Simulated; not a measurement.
# CaCd (Pm-3m): from the cell to its phonons, part 2 of 2

Aim: the phonons of CaCd (Pm-3m) at a cell relaxed beforehand at this level. After the zone centre comes a 4×4×4 q mesh on a 12×12×12 k mesh.

DFT PBEsol, scalar-relativistic, plane waves, PAW; PAW set soft_1.

So far. Step 2 (Modes at Γ): Before it was imposed, the acoustic sum rule was missed by 1.7e-5 eV/Å². Small misses are needed for a sound result but don't prove that mesh and cutoff are converged. The lowest optical mode is real, 150 cm⁻¹.

### 3. The dispersion

Stability and thermal properties need the whole zone. Linear response on a 4×4×4 q mesh gives force constants as far as a supercell of that size would.

Contents of input.yaml:

```yaml
crystal:
  lattice:
    - [3.7695974723, 0.0, 0.0]
    - [0.0, 3.7695974723, 0.0]
    - [0.0, 0.0, 3.7695974723]
  atoms:
    - { symbol: Ca, position: [0.0, 0.0, 0.0] }
    - { symbol: Cd, position: [0.5, 0.5, 0.5] }
kpoints:
  mp_grid: { grid: [12, 12, 12] }
hamiltonian:
  xc: pbesol
  pseudopotentials: { kind: paw, paw: { folder: soft_1 }, xc_functional: pbe }
scf:
  occupations: { method: methfessel_paxton, width: 0.2 }
output:
  eigenvalues: true
phonons:
  method: dfpt
  qmesh: [4, 4, 4]
  temperatures: { t_max: 1000, t_step: 50 }
  qpath:
    path:
      - [[0.0, 0.0, 0.0], [0.0, 0.5, 0.0], [0.5, 0.5, 0.0], [0.0, 0.0, 0.0], [0.5, 0.5, 0.5], [0.0, 0.5, 0.0]]
      - [[0.5, 0.5, 0.5], [0.5, 0.5, 0.0]]
    npoints: 10
```

On the command line:

```sh
dft run input.yaml --threads 4 --pin off --max-ram 10240MiB --backend cpu --events-out ev --progress --plain --runs-dir out
```

Numbers of over 12 decimals in the logs are rounded to 6 here.

The log of the run:

```text
[...]
Crystal: 2 atoms, lattice volume = 53.565 Å³
Basis set: ecut = 420 eV, 1021 PW (Γ), exchange–correlation on 54×54×54 points (8 copies of the dense FFT grid, shifted against one another)
Bands: 19, of which v1, the nominal top of the filled ones, is band 15 counted from 1 (14 counted from 0)
Symmetry: 48 space group operations
k-points: 84 of 1728
[...]
SCF iter   1: F=—  HF=-9980.023295 eV  |F-HF|=—  |Δ(HF+E_count)|=         —  Δρ=7.16e-2  dr2=4.51e0  ethr=3.10e-3  ⟨swp⟩=5.7  Hψ=7867  notcnv=0
[...]
SCF iter  10: F=-9978.580221 eV  HF=-9978.580221 eV  |F-HF|=0.00e0  |Δ(HF+E_count)|=  1.86e-10  S|Δr|=    0.00e0  Δρ=1.28e-7  dr2=5.63e-12  ethr=1.00e-12  ⟨swp⟩=5.7  Hψ=6858  notcnv=0
SCF 1 converged in 10 iterations: F = -9978.580221 eV  dr2 = 5.63e-12
[...]
iter 1 solved again at ethr=3.14e-8 eV; its pass at ethr=3.10e-3 eV (dr2=9.41e-6 eV) is discarded
SCF iter   1: F=—  HF=-9978.580219 eV  |F-HF|=—  |Δ(HF+E_count)|=         —  Δρ=3.01e-7  dr2=3.34e-11  ethr=3.14e-8  ⟨swp⟩=3.1  Hψ=12137  notcnv=0
eigensolver tolerance schedule: the retry pair's looser diagonalisation over-reported the residual by 281523.11 of it (diagonalisation noise at an unbounded share of the residual, at the tolerance the schedule requests for it); recorded, not acted on — ethr = c·dr2/N_el stays at c = 1.0e-1
[...]
SCF iter   2: F=—  HF=-9978.580221 eV  |F-HF|=—  |Δ(HF+E_count)|=   1.34e-6  S|Δr|=    0.00e0  Δρ=1.04e-7  dr2=4.27e-12  ethr=1.00e-12  ⟨swp⟩=2.9  Hψ=7118  notcnv=0
SCF iter   3: F=-9978.580221 eV  HF=-9978.580221 eV  |F-HF|=1.82e-12  |Δ(HF+E_count)|=  1.82e-12  S|Δr|=    0.00e0  Δρ=6.44e-8  dr2=1.73e-12  ethr=1.00e-12  ⟨swp⟩=1.0  Hψ=3528  notcnv=0
SCF 2 converged in 3 iterations: F = -9978.580221 eV  dr2 = 1.73e-12
phonons: the bands overlap, so this run is a metal and interpolates without the dipole-dipole term. If the crystal is really an insulator or semiconductor, its LO-TO splitting is missing
NSCF: frozen V_eff on 84 k-points
[...]
DFPT response loops at q = (0, 0, 0) (fractional): preconditioner auto → Kerker (q_TF=auto, 2.477 Å⁻¹) (partly filled bands, converged f_vac=0.000); β = 1.00, the filter's whole step (`scf.mixing.beta` (0.50) is not read by the response loops under this deck's `scf.mixing.preconditioner`; to damp them name `kerker` or `kerker_dos`, under which they read `scf.mixing.beta`, and type it under 1.00, their step now; both keys bind the ground state too); Broyden in place of MSR1
[...]
SCF converged after 10 iterations
[...]
Free energy (F): -9978.580221 eV
[...]
Internal energy: -9978.580528 eV  (E = F + TS)
E sigma→0 (E₀):  -9978.580298 eV
Entropy (-TS):   0.000307 eV (0.153 meV/atom)
Fermi energy:    9.737834 eV
[...]
--- Band table (eV; the first three rows and the last of 84) ---
  k-point 0: bands = [... 11 lower, 1.2941, 1.2941, 3.3525, 11.2649, 11.2649, 14.1307, 14.1307, 14.1307]
  k-point 1: bands = [... 11 lower, 1.2893, 1.2953, 3.4366, 11.1186, 11.2795, 13.5476, 13.5476, 13.8991]
  k-point 2: bands = [... 11 lower, 1.2763, 1.2986, 3.6877, 10.5758, 11.3204, 13.0427, 13.0427, 13.6489]
  k-point 83: bands = [... 11 lower, 1.4748, 1.4748, 9.0981, 9.0981, 9.0981, 9.8246, 14.1264, 14.1264]
--- Phonons (Γ-DFPT): 2 representative perturbations + reference (Σ response iterations 7) ---
  ASR residual: 1.587e-5 → 0.000e0 eV/Å²; symmetrization residual: 7.502e-6 eV/Å²
  ASR residual per site (eV/Å²): 1.59e-5 9.55e-7
  Γ frequencies (cm⁻¹): 0.00 0.00 0.00 149.86 149.86 149.86
--- Phonons (arbitrary-q DFPT): 10 irreducible q on the 4×4×4 mesh ---
  q = [0.0000, 0.0000, 0.0000] (star 1, of the zone-centre solve; hermiticity 6.15e-6, symmetrization 4.97e-12): -0.00 0.00 0.00 149.86 149.86 149.86
  q = [0.0000, 0.0000, 0.2500] (star 6, 4 solved perturbations in 1848 linear systems a pass and spin channel, the states on 588 of 1728 k-point pairs; hermiticity 3.43e-6, symmetrization 5.45e-13): 52.92 52.92 58.35 142.79 142.79 156.63
[...]
q = [0.0000, 0.2500, -0.5000] (star 12, 6 solved perturbations on 588 of 1728 k-point pairs; hermiticity 2.03e-6, symmetrization 6.77e-14): 45.41 62.60 81.39 126.70 159.83 175.90
[...]
sum rule: each row above includes the acoustic sum rule's correction from the zone centre's row sums; it moved no ω² by more than (0.33 cm⁻¹)²
  mesh force constants: q→R imaginary residual 2.50e-18; ASR residual 1.587e-5 → 0.000e0 eV/Å²; symmetrization residual 3.997e-15 eV/Å²
  interpolated dispersion: 62 rows × 6 modes
  density of states and harmonic sums: on the 16×16×16 q-mesh, interpolated from the force constants of a 4×4×4 supercell (no non-analytic term)
  largest difference from the sums on the solved wave vectors: F 1.40e-2 eV, S 1.80e-5 and C_V 3.98e-6 eV/K
  zero-point energy: 0.040502 eV/cell   skipped modes (ω ≤ 0): 3   left out of the sums: 1.22e-4 of the cell's modes: C_V's classical limit lies that fraction below 3 k_B per atom; for a crystal, a wire or a layer, F and S can be off by more, and a phonons.interpolated_qmesh denser along its periods is the remedy for the sampling
```

Elapsed: 6.2 min, on 4 threads of Arm Neoverse V2, shared host; peak memory 2.4 GiB; 24 min of CPU time.

This step gave:

* sum-rule residual before enforcement: 1.59e-5 eV/Å²
* lowest frequency on the path: 0 cm⁻¹
* highest frequency on the path or at a solved wavevector: 181.7 cm⁻¹
* mean frequency: 108.9 cm⁻¹
* Debye temperature (second moment): 223 K
* logarithmic mean frequency: 95.6 cm⁻¹
* lowest mode on the q mesh (acoustic modes at Γ apart): 33.65 cm⁻¹
* zero-point energy per atom: 20.25 meV
* heat capacity at 300 K: 24.27 J/(mol atoms K)
* vibrational entropy at 300 K: 44.74 J/(mol atoms K)
* edges of the widest gap between branches, on path and mesh: 81.6, 118.9 cm⁻¹

Frequencies (cm⁻¹) solved at each irreducible wavevector; negative means imaginary. Frequencies by wavevector, by row:

| q in reciprocal lattice units | star | mode 1 | mode 2 | mode 3 | mode 4 | mode 5 | mode 6 |
| --- | --- | --- | --- | --- | --- | --- | --- |
| 0 0 0 | 1 | 0 | 0 | 0 | 149.9 | 149.9 | 149.9 |
| 0 0 0.25 | 6 | 52.9 | 52.9 | 58.4 | 142.8 | 142.8 | 156.6 |
| 0 0 -0.5 | 3 | 65.6 | 80 | 80 | 133.1 | 133.1 | 170.7 |
| 0 0.25 0.25 | 12 | 35.6 | 67.3 | 75.6 | 135.9 | 155.2 | 163.8 |
| 0 0.25 -0.5 | 12 | 45.4 | 62.6 | 81.4 | 126.7 | 159.8 | 175.9 |
| 0 -0.5 -0.5 | 3 | 33.6 | 33.6 | 81.5 | 118.9 | 180.7 | 180.7 |
| 0.25 0.25 0.25 | 8 | 59.7 | 59.7 | 70.5 | 149.5 | 162.7 | 162.7 |
| 0.25 0.25 -0.5 | 12 | 44 | 64.5 | 76 | 154.8 | 160.7 | 177.5 |
| 0.25 -0.5 -0.5 | 6 | 52.7 | 52.7 | 75.7 | 154.2 | 181.3 | 181.3 |
| -0.5 -0.5 -0.5 | 1 | 65.7 | 65.7 | 65.7 | 181.7 | 181.7 | 181.7 |

Interpolated from a 4×4×4 q mesh. The phonon branches at the labelled points (cm⁻¹):

| point | branch 1 | branch 2 | branch 3 | branch 4 | branch 5 | branch 6 |
| --- | --- | --- | --- | --- | --- | --- |
| Γ | 0 | 0 | 0 | 150 | 150 | 150 |
| halfway | 53 | 53 | 58 | 143 | 143 | 157 |
| X | 66 | 80 | 80 | 133 | 133 | 171 |
| halfway | 45 | 63 | 81 | 127 | 160 | 176 |
| M | 34 | 34 | 82 | 119 | 181 | 181 |
| halfway | 36 | 67 | 76 | 136 | 155 | 164 |
| Γ | 0 | 0 | 0 | 150 | 150 | 150 |
| halfway | 60 | 60 | 70 | 150 | 163 | 163 |
| R | 66 | 66 | 66 | 182 | 182 | 182 |
| halfway | 44 | 64 | 76 | 155 | 161 | 178 |
| X | 66 | 80 | 80 | 133 | 133 | 171 |
| jump to R | 66 | 66 | 66 | 182 | 182 | 182 |
| halfway | 53 | 53 | 76 | 154 | 181 | 181 |
| M | 34 | 34 | 82 | 119 | 181 | 181 |

The phonon branches as a text plot (rows in cm⁻¹):

```
    178 |          *******                  **********    *******
    170 |      **** **    ***            ****     **  **** *
    163 |    **            ***          *  *       **       *
    155 |  **      *         ****    *** **         **       *
    148 |***      *           *******   *            **
    140 |   ***               *      ***              **
    132 |      *****       ***                          **    *
    125 |           **   **                                    *
    117 |             ***                                       *
    110 |
    102 |
     95 |
     87 |
     79 |      ************            *            ******    ***
     72 |     *   **       ****      ** *         **  **   ***
     64 |    *****           * *         *************  ****
     57 |   *     * *     *   *     *   *  *      *    *    *
     49 |   *      * *   *      *      *           *  *      *
     42 |  *        *** *      *     **             **        **
     34 |  *          ********* *  *                            *
     26 | *                    * *  *
     19 | *                     **
     11 |*                       * *
      4 |                         *
         Γ      X      M          Γ            R        X|R     M
```

Tetrahedra on a 16×16×16 mesh, mean over bins of 2 cm-1. Interpolated from a 4×4×4 q mesh. Table of phonon density of states by wavenumber; read off at these points:

| wavenumber (cm⁻¹) | phonon density of states (1/cm⁻¹/cell) |
| --- | --- |
| 1.0 | 0 |
| 5.0 | 5.0e-5 |
| 11.0 | 3.1e-4 |
| 15.0 | 9.1e-4 |
| 21.0 | 0.00213 |
| 25.0 | 0.00354 |
| 31.0 | 0.00634 |
| 35.0 | 0.0171 |
| 41.0 | 0.0515 |
| 45.0 | 0.0726 |
| 51.0 | 0.0485 |
| 55.0 | 0.0486 |
| 61.0 | 0.0614 |
| 63.0 | 0.0701 |
| 65.0 | 0.0543 |
| 69.0 | 0.0585 |
| 75.0 | 0.130 |
| 79.0 | 0.0907 |
| 85.0 | 0 |
| 89.0 | 0 |
| 95.0 | 0 |
| 99.0 | 0 |
| 105.0 | 0 |
| 109.0 | 0 |
| 115.0 | 0 |
| 119.0 | 4.8e-4 |
| 123.0 | 0.00852 |
| 129.0 | 0.0190 |
| 133.0 | 0.0350 |
| 139.0 | 0.0545 |
| 141.0 | 0.0680 |
| 143.0 | 0.0558 |
| 149.0 | 0.0535 |
| 153.0 | 0.0454 |
| 159.0 | 0.0461 |
| 163.0 | 0.0485 |
| 169.0 | 0.0639 |
| 173.0 | 0.0799 |
| 179.0 | 0.0897 |
| 183.0 | 0 |

Phonopy on the run's constants, 15x15x15 mesh, Gaussian sigma 2.0 cm-1. Interpolated from a 4×4×4 q mesh. Table of partial phonon density of states by wavenumber; read off at these points; values in 1/cm⁻¹/cell:

| wavenumber (cm⁻¹) | Ca | Cd |
| --- | --- | --- |
| -5.0 | 0 | 8.5e-6 |
| 0.0 | 4.7e-5 | 1.3e-4 |
| 5.0 | 0 | 1.0e-5 |
| 10.0 | 1.1e-4 | 3.4e-4 |
| 15.0 | 2.8e-4 | 8.1e-4 |
| 20.0 | 6.1e-4 | 0.00186 |
| 25.0 | 8.3e-4 | 0.00273 |
| 30.0 | 0.00125 | 0.00454 |
| 35.0 | 0.00340 | 0.0193 |
| 40.0 | 0.00605 | 0.0412 |
| 45.0 | 0.00781 | 0.0568 |
| 50.0 | 0.00545 | 0.0457 |
| 55.0 | 0.00402 | 0.0437 |
| 60.0 | 0.00409 | 0.0528 |
| 65.0 | 0.00343 | 0.0533 |
| 70.0 | 0.00305 | 0.0614 |
| 75.0 | 0.00227 | 0.100 |
| 75.8 | 0.00223 | 0.106 |
| 80.0 | 7.4e-4 | 0.0695 |
| 85.0 | 1.8e-5 | 0.00379 |
| 90.0 | 0 | 7.7e-7 |
| 95.0 | 0 | 0 |
| 100.0 | 0 | 0 |
| 105.0 | 0 | 0 |
| 110.0 | 0 | 0 |
| 115.0 | 1.2e-4 | 0 |
| 120.0 | 0.00378 | 1.0e-5 |
| 125.0 | 0.0127 | 1.8e-4 |
| 130.0 | 0.0216 | 7.7e-4 |
| 135.0 | 0.0409 | 0.00249 |
| 140.0 | 0.0504 | 0.00504 |
| 140.8 | 0.0519 | 0.00532 |
| 145.0 | 0.0499 | 0.00554 |
| 150.0 | 0.0417 | 0.00547 |
| 155.0 | 0.0379 | 0.00411 |
| 160.0 | 0.0474 | 0.00399 |
| 161.6 | 0.0513 | 0.00427 |
| 165.0 | 0.0400 | 0.00318 |
| 170.0 | 0.0716 | 0.00447 |
| 175.0 | 0.0749 | 0.00462 |
| 177.2 | 0.0809 | 0.00495 |
| 180.0 | 0.0576 | 0.00326 |
| 185.0 | 0.00269 | 1.1e-4 |
| 190.0 | 1.5e-6 | 0 |

Second derivatives of the energy by pair, one row for each kind of neighbour of each atom listed. Each entry sums the pair over the periodic images of the supercell that the q mesh stands for, and in a polar crystal it holds the long-range dipole part too. Force constants by pair, by row:

| atom | neighbour | distance (Å) | third of the trace (eV/Å²) | along the pair's line (eV/Å²) |
| --- | --- | --- | --- | --- |
| Ca1 | itself | 0 | 3.457 | – |
| Ca1 | Cd | 3.265 | -0.2895 | -0.8583 |
| Ca1 | Ca | 3.77 | -0.1812 | -0.5087 |
| Ca1 | Ca | 5.331 | 0.0168 | 0.0593 |
| Ca1 | Cd | 6.251 | -0.0044 | -0.0149 |
| Ca1 | Ca | 6.529 | -0.0172 | -0.0684 |
| Cd2 | itself | 0 | 2.252 | – |
| Cd2 | Ca | 3.265 | -0.2895 | -0.8583 |
| Cd2 | Cd | 3.77 | 0.0644 | 0.2251 |
| Cd2 | Cd | 5.331 | -0.0064 | -0.0147 |
| Cd2 | Ca | 6.251 | -0.0044 | -0.0149 |
| Cd2 | Cd | 6.529 | -0.0049 | -0.0205 |

Harmonic thermodynamic functions per atom, from the density of states. Interpolated from a 4×4×4 q mesh. Thermodynamic functions, by row:

| T (K) | F_vib (meV/atom) | S (J/mol-atom/K) | C_V (J/mol-atom/K) |
| --- | --- | --- | --- |
| 0 | 20.25 | 0 | 0 |
| 50 | 18.74 | 8.34 | 12.59 |
| 100 | 11.33 | 19.78 | 19.95 |
| 200 | -17.78 | 35.04 | 23.47 |
| 300 | -59.43 | 44.74 | 24.27 |
| 400 | -109.6 | 51.77 | 24.56 |
| 500 | -166.2 | 57.26 | 24.69 |
| 600 | -228 | 61.77 | 24.77 |
| 700 | -294 | 65.59 | 24.81 |
| 800 | -363.8 | 68.91 | 24.84 |
| 900 | -436.7 | 71.84 | 24.86 |
| 1000 | -512.6 | 74.46 | 24.88 |

Harmonic mean-square displacement, third of the trace. Interpolated from a 4×4×4 q mesh. Mean square displacements, by row:

| T (K) | Ca1 U_eq (Å²) | Cd2 U_eq (Å²) |
| --- | --- | --- |
| 0 | 0.00316 | 0.00252 |
| 100 | 0.00546 | 0.00704 |
| 300 | 0.01392 | 0.02017 |
| 600 | 0.02734 | 0.04015 |

Symmetry leaves 10 wavevectors to solve. The lowest mode among them, the acoustic zeros apart, lies at q = (0, -0.5, -0.5) and is real, 33.6 cm⁻¹.

### 4. Isotope substitution, element Ca, natural mass 40.078 amu

An isotope changes the mass and not the force constants, so no new electronic calculation is needed; the shifts show which modes move this element.

The same force constants with the mass of Ca changed from 40.078 to 47.953 u (phonopy, no LO-TO term). Both lists are sorted by frequency; levels can cross, so a row need not hold one and the same mode. Modes under 3 cm⁻¹ are left out. Isotope shifts, by row:

| q | rank | natural mass (cm⁻¹) | changed mass (cm⁻¹) |
| --- | --- | --- | --- |
| 0 0 0 | 4 | 149.9 | 140.5 |
| 0 0 0 | 5 | 149.9 | 140.5 |
| 0 0 0 | 6 | 149.9 | 140.5 |
| 0 0 0.25 | 1 | 52.92 | 51.93 |
| 0 0 0.25 | 2 | 52.92 | 51.93 |
| 0 0 0.25 | 3 | 58.35 | 57.78 |
| 0 0 0.25 | 4 | 142.8 | 133 |
| 0 0 0.25 | 5 | 142.8 | 133 |
| 0 0 0.25 | 6 | 156.6 | 144.6 |
| 0 0 -0.5 | 1 | 65.56 | 65.56 |
| 0 0 -0.5 | 2 | 79.99 | 79.99 |
| 0 0 -0.5 | 3 | 79.99 | 79.99 |
| 0 0 -0.5 | 4 | 133.1 | 121.7 |
| 0 0 -0.5 | 5 | 133.1 | 121.7 |
| 0 0 -0.5 | 6 | 170.7 | 156.1 |
| 0 0.25 0.25 | 1 | 35.57 | 35.02 |
| 0 0.25 0.25 | 2 | 67.31 | 66.37 |
| 0 0.25 0.25 | 3 | 75.58 | 75.58 |
| 0 0.25 0.25 | 4 | 135.9 | 126 |
| 0 0.25 0.25 | 5 | 155.2 | 141.9 |
| 0 0.25 0.25 | 6 | 163.8 | 152.1 |

A mode of this element alone would shift by -8.58 %. The highest zone-centre frequency without the field goes from 149.9 to 140.5 cm⁻¹ (-6.3 %). The product of the frequency ratios over all optical modes at Γ is 0.824; the product rule, (m/m′)^(3k/2) (M′/M)^(3/2) with k = 1 such atoms and M the mass of the cell, gives 0.824.

### 5. Isotope substitution, element Cd, natural mass 112.414 amu

The same for Cd, from 112.41 to 115.90 u.

The same force constants with the mass of Cd changed from 112.414 to 115.905 u (phonopy, no LO-TO term). Both lists are sorted by frequency; levels can cross, so a row need not hold one and the same mode. Modes under 3 cm⁻¹ are left out. Isotope shifts, by row:

| q | rank | natural mass (cm⁻¹) | changed mass (cm⁻¹) |
| --- | --- | --- | --- |
| 0 0 0 | 4 | 149.9 | 149.3 |
| 0 0 0 | 5 | 149.9 | 149.3 |
| 0 0 0 | 6 | 149.9 | 149.3 |
| 0 0 0.25 | 1 | 52.92 | 52.27 |
| 0 0 0.25 | 2 | 52.92 | 52.27 |
| 0 0 0.25 | 3 | 58.35 | 57.55 |
| 0 0 0.25 | 4 | 142.8 | 142.4 |
| 0 0 0.25 | 5 | 142.8 | 142.4 |
| 0 0 0.25 | 6 | 156.6 | 156.4 |
| 0 0 -0.5 | 1 | 65.56 | 64.57 |
| 0 0 -0.5 | 2 | 79.99 | 78.77 |
| 0 0 -0.5 | 3 | 79.99 | 78.77 |
| 0 0 -0.5 | 4 | 133.1 | 133.1 |
| 0 0 -0.5 | 5 | 133.1 | 133.1 |
| 0 0 -0.5 | 6 | 170.7 | 170.7 |
| 0 0.25 0.25 | 1 | 35.57 | 35.12 |
| 0 0.25 0.25 | 2 | 67.31 | 66.42 |
| 0 0.25 0.25 | 3 | 75.58 | 74.43 |
| 0 0.25 0.25 | 4 | 135.9 | 135.6 |
| 0 0.25 0.25 | 5 | 155.2 | 155.2 |
| 0 0.25 0.25 | 6 | 163.8 | 163.4 |

A mode of this element alone would shift by -1.52 %. The highest zone-centre frequency without the field goes from 149.9 to 149.3 cm⁻¹ (-0.4 %). The product of the frequency ratios over all optical modes at Γ is 0.988; the product rule, (m/m′)^(3k/2) (M′/M)^(3/2) with k = 1 such atoms and M the mass of the cell, gives 0.988.

### 6. Summary of results

- space group (within 0.01 Å): Pm-3m
- volume per atom: 26.8 Å³
- electronic character: no gap on this mesh
- highest optical mode at the zone centre (no LO-TO term): 150 cm⁻¹
- lowest optical zone-centre mode: 150 cm⁻¹
- lowest mode on the q mesh (acoustic modes at Γ apart): 33.6 cm⁻¹
- highest frequency on the path or at a solved wavevector: 182 cm⁻¹
- zero-point energy per atom: 20.2 meV
- heat capacity at 300 K: 24.3 J/(mol atoms K)
- vibrational entropy at 300 K: 44.7 J/(mol atoms K)
- Debye temperature (second moment): 223 K
- imaginary modes on the 4×4×4 q mesh: none

**Reading.** The structure is a minimum as far as tested: no mode is imaginary at the 10 irreducible wavevectors of the 4×4×4 mesh, and the softest away from the acoustic zeros lies at 34 cm⁻¹. The optical modes at Γ form one degenerate level at 150 cm⁻¹. The highest mode in this list at Γ, 149.9 cm⁻¹, is mostly motion of Ca (74 % of the kinetic energy). On the path and the mesh, the widest gap between branches runs from 82 to 119 cm⁻¹. With no gap, or one that is small against the smearing, the frequencies hang on the k mesh and the smearing, most of all near Kohn anomalies. The PAW files were made for PBE and serve the other functionals too. These are harmonic frequencies at zero temperature: anharmonic shifts, linewidths and thermal expansion are left out.

[Logs are printed without paths, hosts, clocks, repeated set-up lines and the standing remarks that a program may print on its own settings, such as how far it seeks lower states.]

[Hosts, paths, dates, database ids (printed as entryN), source tags and the programs' standing remarks are cut or masked in the printed files.]
